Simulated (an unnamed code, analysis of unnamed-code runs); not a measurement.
**BaZrO3 (Pm-3m): a line between two O sites for an added hole**

Aim: the energy barrier that a trapped hole meets when it moves from one O atom to another one nearby in BaZrO3 (Pm-3m). The model is a cell of 80 host atoms.

Program: the unnamed code. Level of theory: plane-wave PAW DFT, PBEsol+U; relaxation of all atoms of a supercell at fixed charge in a uniform background; PAW set soft_1. Results are calculated unless marked as measured.

## (1) The starting structure

The cell holds 80 atoms: 16 Ba, 16 Zr and 48 O. Cell: a = 11.825 Å, b = 11.825 Å, c = 11.825 Å, α = 60.0°, β = 60.0°, γ = 60.0°. It derives from BaZrO3 (space group Pm-3m). Nearest the centre at fractional (0.375, 0.375, 0.500): Zr4 at 1.48 Å, O40 at 1.48 Å, O55 at 1.48 Å, Ba12 at 2.56 Å, O18 at 2.56 Å, O67 at 2.56 Å, Ba71 at 2.56 Å, O49 at 3.31 Å.

Hubbard terms: O p 7.0 eV. They were chosen, not fitted, to curb self-interaction in the shells named, the trial site's among them. The two sites are O55 and O40. The cell's shortest repeat is 11.8 Å.

## (2) The cell without the carrier

The neutral cell is relaxed first, from small random displacements, so that bond lengths and moments with the carrier can be set beside those of a relaxed cell without it.

Contents of neutral.relax/input.yaml:

```yaml
crystal:
  lattice:
    - [0.0, 8.36143309, 8.36143309]
    - [8.36143309, 0.0, 8.36143309]
    - [8.36143309, 8.36143309, 0.0]
  atoms:
    - { symbol: Ba, position: [0.0, 0.0, 0.0] }
    - { symbol: Ba, position: [0.25, 0.25, 0.25] }
    - { symbol: Zr, position: [0.125, 0.125, 0.125] }
    - { symbol: Zr, position: [0.375, 0.375, 0.375] }
    - { symbol: O, position: [0.0, 0.25, 0.0] }
    - { symbol: O, position: [0.25, 0.0, 0.25] }
    - { symbol: O, position: [0.0, 0.0, 0.25] }
    - { symbol: O, position: [0.25, 0.25, 0.0] }
    - { symbol: O, position: [0.0, 0.25, 0.25] }
    - { symbol: O, position: [0.25, 0.0, 0.0] }
    - { symbol: Ba, position: [0.0, 0.0, 0.5] }
    - { symbol: Ba, position: [0.25, 0.25, 0.75] }
    - { symbol: Zr, position: [0.125, 0.125, 0.625] }
    - { symbol: Zr, position: [0.375, 0.375, 0.875] }
    - { symbol: O, position: [0.0, 0.25, 0.5] }
    - { symbol: O, position: [0.25, 0.0, 0.75] }
    - { symbol: O, position: [0.0, 0.0, 0.75] }
    - { symbol: O, position: [0.25, 0.25, 0.5] }
    - { symbol: O, position: [0.0, 0.25, 0.75] }
    - { symbol: O, position: [0.25, 0.0, 0.5] }
    - { symbol: Ba, position: [0.0, 0.5, 0.0] }
    - { symbol: Ba, position: [0.25, 0.75, 0.25] }
    - { symbol: Zr, position: [0.125, 0.625, 0.125] }
    - { symbol: Zr, position: [0.375, 0.875, 0.375] }
    - { symbol: O, position: [0.0, 0.75, 0.0] }
    - { symbol: O, position: [0.25, 0.5, 0.25] }
    - { symbol: O, position: [0.0, 0.5, 0.25] }
    - { symbol: O, position: [0.25, 0.75, 0.0] }
    - { symbol: O, position: [0.0, 0.75, 0.25] }
    - { symbol: O, position: [0.25, 0.5, 0.0] }
    - { symbol: Ba, position: [0.0, 0.5, 0.5] }
    - { symbol: Ba, position: [0.25, 0.75, 0.75] }
    - { symbol: Zr, position: [0.125, 0.625, 0.625] }
    - { symbol: Zr, position: [0.375, 0.875, 0.875] }
    - { symbol: O, position: [0.0, 0.75, 0.5] }
    - { symbol: O, position: [0.25, 0.5, 0.75] }
    - { symbol: O, position: [0.0, 0.5, 0.75] }
    - { symbol: O, position: [0.25, 0.75, 0.5] }
    - { symbol: O, position: [0.0, 0.75, 0.75] }
    - { symbol: O, position: [0.25, 0.5, 0.5] }
    - { symbol: Ba, position: [0.5, 0.0, 0.0] }
    - { symbol: Ba, position: [0.75, 0.25, 0.25] }
    - { symbol: Zr, position: [0.625, 0.125, 0.125] }
    - { symbol: Zr, position: [0.875, 0.375, 0.375] }
    - { symbol: O, position: [0.5, 0.25, 0.0] }
    - { symbol: O, position: [0.75, 0.0, 0.25] }
    - { symbol: O, position: [0.5, 0.0, 0.25] }
    - { symbol: O, position: [0.75, 0.25, 0.0] }
    - { symbol: O, position: [0.5, 0.25, 0.25] }
    - { symbol: O, position: [0.75, 0.0, 0.0] }
    - { symbol: Ba, position: [0.5, 0.0, 0.5] }
    - { symbol: Ba, position: [0.75, 0.25, 0.75] }
    - { symbol: Zr, position: [0.625, 0.125, 0.625] }
    - { symbol: Zr, position: [0.875, 0.375, 0.875] }
    - { symbol: O, position: [0.5, 0.25, 0.5] }
    - { symbol: O, position: [0.75, 0.0, 0.75] }
    - { symbol: O, position: [0.5, 0.0, 0.75] }
    - { symbol: O, position: [0.75, 0.25, 0.5] }
    - { symbol: O, position: [0.5, 0.25, 0.75] }
    - { symbol: O, position: [0.75, 0.0, 0.5] }
    - { symbol: Ba, position: [0.5, 0.5, 0.0] }
    - { symbol: Ba, position: [0.75, 0.75, 0.25] }
    - { symbol: Zr, position: [0.625, 0.625, 0.125] }
    - { symbol: Zr, position: [0.875, 0.875, 0.375] }
    - { symbol: O, position: [0.5, 0.75, 0.0] }
    - { symbol: O, position: [0.75, 0.5, 0.25] }
    - { symbol: O, position: [0.5, 0.5, 0.25] }
    - { symbol: O, position: [0.75, 0.75, 0.0] }
    - { symbol: O, position: [0.5, 0.75, 0.25] }
    - { symbol: O, position: [0.75, 0.5, 0.0] }
    - { symbol: Ba, position: [0.5, 0.5, 0.5] }
    - { symbol: Ba, position: [0.75, 0.75, 0.75] }
    - { symbol: Zr, position: [0.625, 0.625, 0.625] }
    - { symbol: Zr, position: [0.875, 0.875, 0.875] }
    - { symbol: O, position: [0.5, 0.75, 0.5] }
    - { symbol: O, position: [0.75, 0.5, 0.75] }
    - { symbol: O, position: [0.5, 0.5, 0.75] }
    - { symbol: O, position: [0.75, 0.75, 0.5] }
    - { symbol: O, position: [0.5, 0.75, 0.75] }
    - { symbol: O, position: [0.75, 0.5, 0.5] }
basis:
  ecutwfc: 420
  xc_grid: 2
hamiltonian:
  xc: pbesol
  hubbard:
    sites: [{ species: O, l: p, u_eff: 7.0 }]
    projectors: ortho-atomic
  pseudopotentials: { kind: paw, paw: { folder: soft_1 }, xc_functional: pbe }
kpoints:
  mp_grid: { grid: [1, 1, 1] }
scf:
  occupations: { method: fermi_dirac, width: 0.01 }
  max_iter: 120
  lower_state_search: "off"
output:
  forces: true
relax:
  f_tol: 0.02
  max_steps: 70
  random_displacement: { amplitude: 0.04, seed: 2783 }
checkpoint:
  write: "../neutral.relax.run"
  compress: false
  write_wavefunctions: true
  write_every: 100000
```

Command:

```bash
dft run input.yaml --threads 8 --pin off --max-ram 17899MiB --backend cpu --events-out ev --progress --plain --runs-dir out
```

Numbers of over 12 decimals in the logs are rounded to 6 here.

The program printed:

```text
[... repeated set-up lines and file paths are left out, and long positions are rounded to six places ...]
Engine: dft, aarch64-unknown-linux-gnu
Pseudopotentials: kind: paw
Pseudopotential: Ba, paw, valence charge 10, recommended cutoff 420 eV (normal), soft_1/Ba.paw
Pseudopotential: Zr, paw, valence charge 12, recommended cutoff 420 eV (normal), soft_1/Zr.paw
Pseudopotential: O, paw, valence charge 6, recommended cutoff 420 eV (normal), soft_1/O.paw
Functional definition: PBEsol
  exchange = pbesol_x
  correlation = pbesol_c
Crystal: 80 atoms, lattice volume = 1169.155 Å³
Basis set: ecut = 420 eV, 22995 PW (Γ), exchange–correlation on 160×160×160 points (8 copies of the dense FFT grid, shifted against one another)
Bands: 400, of which v1, the nominal top of the filled ones, is band 320 counted from 1 (319 counted from 0)
Symmetry: 1 space group operations
k-points: 1
Non-local potential: Ba, projectors of the file, l = 0: 3, l = 1: 2, l = 2: 2, l = 3: 2
Non-local potential: Zr, projectors of the file, l = 0: 3, l = 1: 2, l = 2: 2, l = 3: 1
Non-local potential: O, projectors of the file, l = 0: 2, l = 1: 2, l = 2: 1
PAW form: soft (Blöchl's): semilocal exchange-correlation on the pseudo side does not see the compensation charge
PAW frozen core: Ba, regenerated for the run's functional, and the local potential with it (the file was generated under x = pbe(κ = 0.804, μ = 0.219515), c = pbe(β = 0.066725))
PAW frozen core: Zr, regenerated for the run's functional, and the local potential with it (the file was generated under x = pbe(κ = 0.804, μ = 0.219515), c = pbe(β = 0.066725))
[...]
[... 9 atoms left out ...]
  atom  36  O      0.00025070     0.00041867     0.00050826
  [... 3 atoms left out ...]
  atom  40  O     -0.00153055     0.00114813     0.00358820
  [... 8 atoms left out ...]
  atom  49  O     -0.00003723     0.00123397    -0.00553578
  [... 5 atoms left out ...]
  atom  55  O      0.00126200     0.00000594    -0.00316487
  [... 11 atoms left out ...]
  atom  67  O     -0.00562681    -0.00024864     0.00013241
[...]
atom  71  Ba    -0.00056827     0.00176995    -0.00084550
[...]
max |Σ_I F_I| component: 1.41e-5 eV/Å
--- Band table (eV) ---
  k-point 0: bands = ["-38.2884", "-38.2613", "-38.2607", "-38.2598", [... 392 left out ...] "16.7569", "16.7589", "16.8144", "16.8145"]
Occupation matrices written to <dir>
--- Relaxed structure (9 steps of the walk, 8 accepted, 0 SCFs on fresh bases) ---
  F+E_penalty+E_count = -186811.32937375 eV   max|allowed force component| = 6.781e-3 eV/Å
  atoms:
    - { symbol: Ba, position: [-0.000831, 0.000209, 0.000120] }
    - { symbol: Ba, position: [0.251018, 0.248998, 0.250027] }
    [... 1 atom left out ...]
    - { symbol: Zr, position: [0.375095, 0.374558, 0.375206] }
[...]
- { symbol: Ba, position: [0.250923, 0.248830, 0.750190] }
[...]
- { symbol: O, position: [0.230054, 0.269567, 0.496516] }
[...]
- { symbol: O, position: [0.257548, 0.516331, 0.242749] }
[...]
- { symbol: O, position: [0.257816, 0.516525, 0.742424] }
[...]
- { symbol: O, position: [0.263440, 0.503441, 0.496308] }
[...]
- { symbol: O, position: [0.486755, 0.245805, 0.253940] }
    [... 5 atoms left out ...]
    - { symbol: O, position: [0.492588, 0.232752, 0.507699] }
    [... 11 atoms left out ...]
    - { symbol: O, position: [0.520250, 0.479407, 0.253970] }
    [... 3 atoms left out ...]
    - { symbol: Ba, position: [0.499145, 0.500250, 0.500180] }
    [... 9 atoms left out ...]
[key lines of the parts left out:]
SCF converged after 2 iterations
Free energy (F): -186811.329374 eV
Fermi energy:    10.161200 eV
```

Elapsed: 80 s, on 8 threads of Arm Neoverse V1, shared host; peak memory 1.8 GiB; 9.9 min of CPU time.

The largest displacement from an ideal site is 0.247 Å. The cell has lost symmetry on the way: at this sampling the host distorts without any carrier, the carrier can change that, and the distances below mix its own distortion with the host's.

[end of part 1 of 3]

[Logs are printed without paths, hosts, clocks, repeated set-up lines and the standing remarks that a program may print on its own settings, such as how far it seeks lower states.]

[Hosts, paths, dates, database ids (printed as entryN), source tags and the programs' standing remarks are cut or masked in the printed files.]
